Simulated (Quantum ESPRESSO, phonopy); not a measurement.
# CaO: pressure against volume, fitted and tested on a withheld row

System: CaO, 1 Ca and 1 O in the cell, space group Fm-3m. From the study “CaO (Fm-3m): phonons against volume”.

Method: DFT PBE+D3(BJ), scalar-relativistic, plane waves, GBRV ultrasoft pseudopotentials (Quantum ESPRESSO 7.5). Settings shared by all rows: cutoff 45 Ry. The q-mesh is coarse, and the expansion can converge slowly with it.

Results; the value marked ? is withheld:

```csv
volume (Å³/atom),pressure (GPa)
13.27,3.689
13.475,1.776
13.68,0.013
13.886,?
14.091,-3.116
14.364,-4.940
```

Q: Choose a law, fit it, and give the withheld pressure (volume = 13.886 Å³/atom).

**Law.** The bulk modulus is B = −dP/d ln V, and it changes with volume, so the pressure is fitted as a parabola in u = ln(V/13.886). In symbols, P = c0 + c1 u + c2 u², with pressure in GPa.

**Fit.** Least squares on 5 rows gives c0 = -1.62228, c1 = -106.045 and c2 = 240.6.

```csv
volume (Å³/atom),u,computed,fit,computed − fit
13.27,-0.045375,3.689,3.6849,0.0041
13.475,-0.030045,1.776,1.7810,-0.0050
13.68,-0.014946,0.013,0.0164,-0.0034
14.091,0.014655,-3.116,-3.1247,0.0087
14.364,0.033844,-4.940,-4.9357,-0.0043
```

At V = 13.886, where u = 0, the slope gives B = −dP/d ln V = 106 GPa. The fit crosses zero pressure at u = -0.0148, V = 13.68 Å³/atom.

**Prediction.** At volume = 13.886 Å³/atom, u = 0, so the law predicts -1.6223 GPa. The computed value is -1.615 GPa, 0.0073 above the prediction (0.4 % of it). The row lies between fitted rows, so this is an interpolation. The miss is 1.3 times the rms residual of the fit, 0.0054.

Measured cost of this study's runs, whether or not they are used above (PBE+D3(BJ), CaO, cutoff 45 Ry), on shared hosts:

| program | run | atoms | k-mesh | supercell | hardware | runs | wall time |
| --- | --- | --- | --- | --- | --- | --- | --- |
| Quantum ESPRESSO's pw.x | SCF | 2 | 6×6×6 | – | 8 MPI ranks of Arm Neoverse V1 | 1 | 1.8 s |
| Quantum ESPRESSO's pw.x | cell relaxation | 2 | 8×8×8 | – | 8 MPI ranks of Arm Neoverse V1 | 1 | 8.1 s |
| Quantum ESPRESSO's pw.x | SCF | 2 | 8×8×8 | – | 8 MPI ranks of Arm Neoverse V1 | 6 | 2.6 to 2.9 s each |
| Quantum ESPRESSO's ph.x | phonons by linear response | 2 | 8×8×8 | – | 8 MPI ranks of Arm Neoverse V1 | 6 | 28 to 29 s each |
| Quantum ESPRESSO's pw.x | SCF | 16 in the unit cell | 3×3×3 | 2×2×2 | 4 MPI ranks of Arm Neoverse V1 | 7 | 65 to 73 s each |
| Quantum ESPRESSO's d3hess.x | Hessian of the dispersion term | 2 | 8×8×8 | – | 1 thread of Arm Neoverse V1 | 3 | 2 to 2.2 s each |

Each time is that of one step. Some steps read the files of earlier runs, which need not all be listed here.

[Logs are printed without paths, hosts, clocks, repeated set-up lines and the standing remarks that a program may print on its own settings, such as how far it seeks lower states.]

[Hosts, paths, dates, database ids (printed as entryN), source tags and the programs' standing remarks are cut or masked in the printed files.]

[A step with changed settings may run another functional than the one named; its input shows which.]
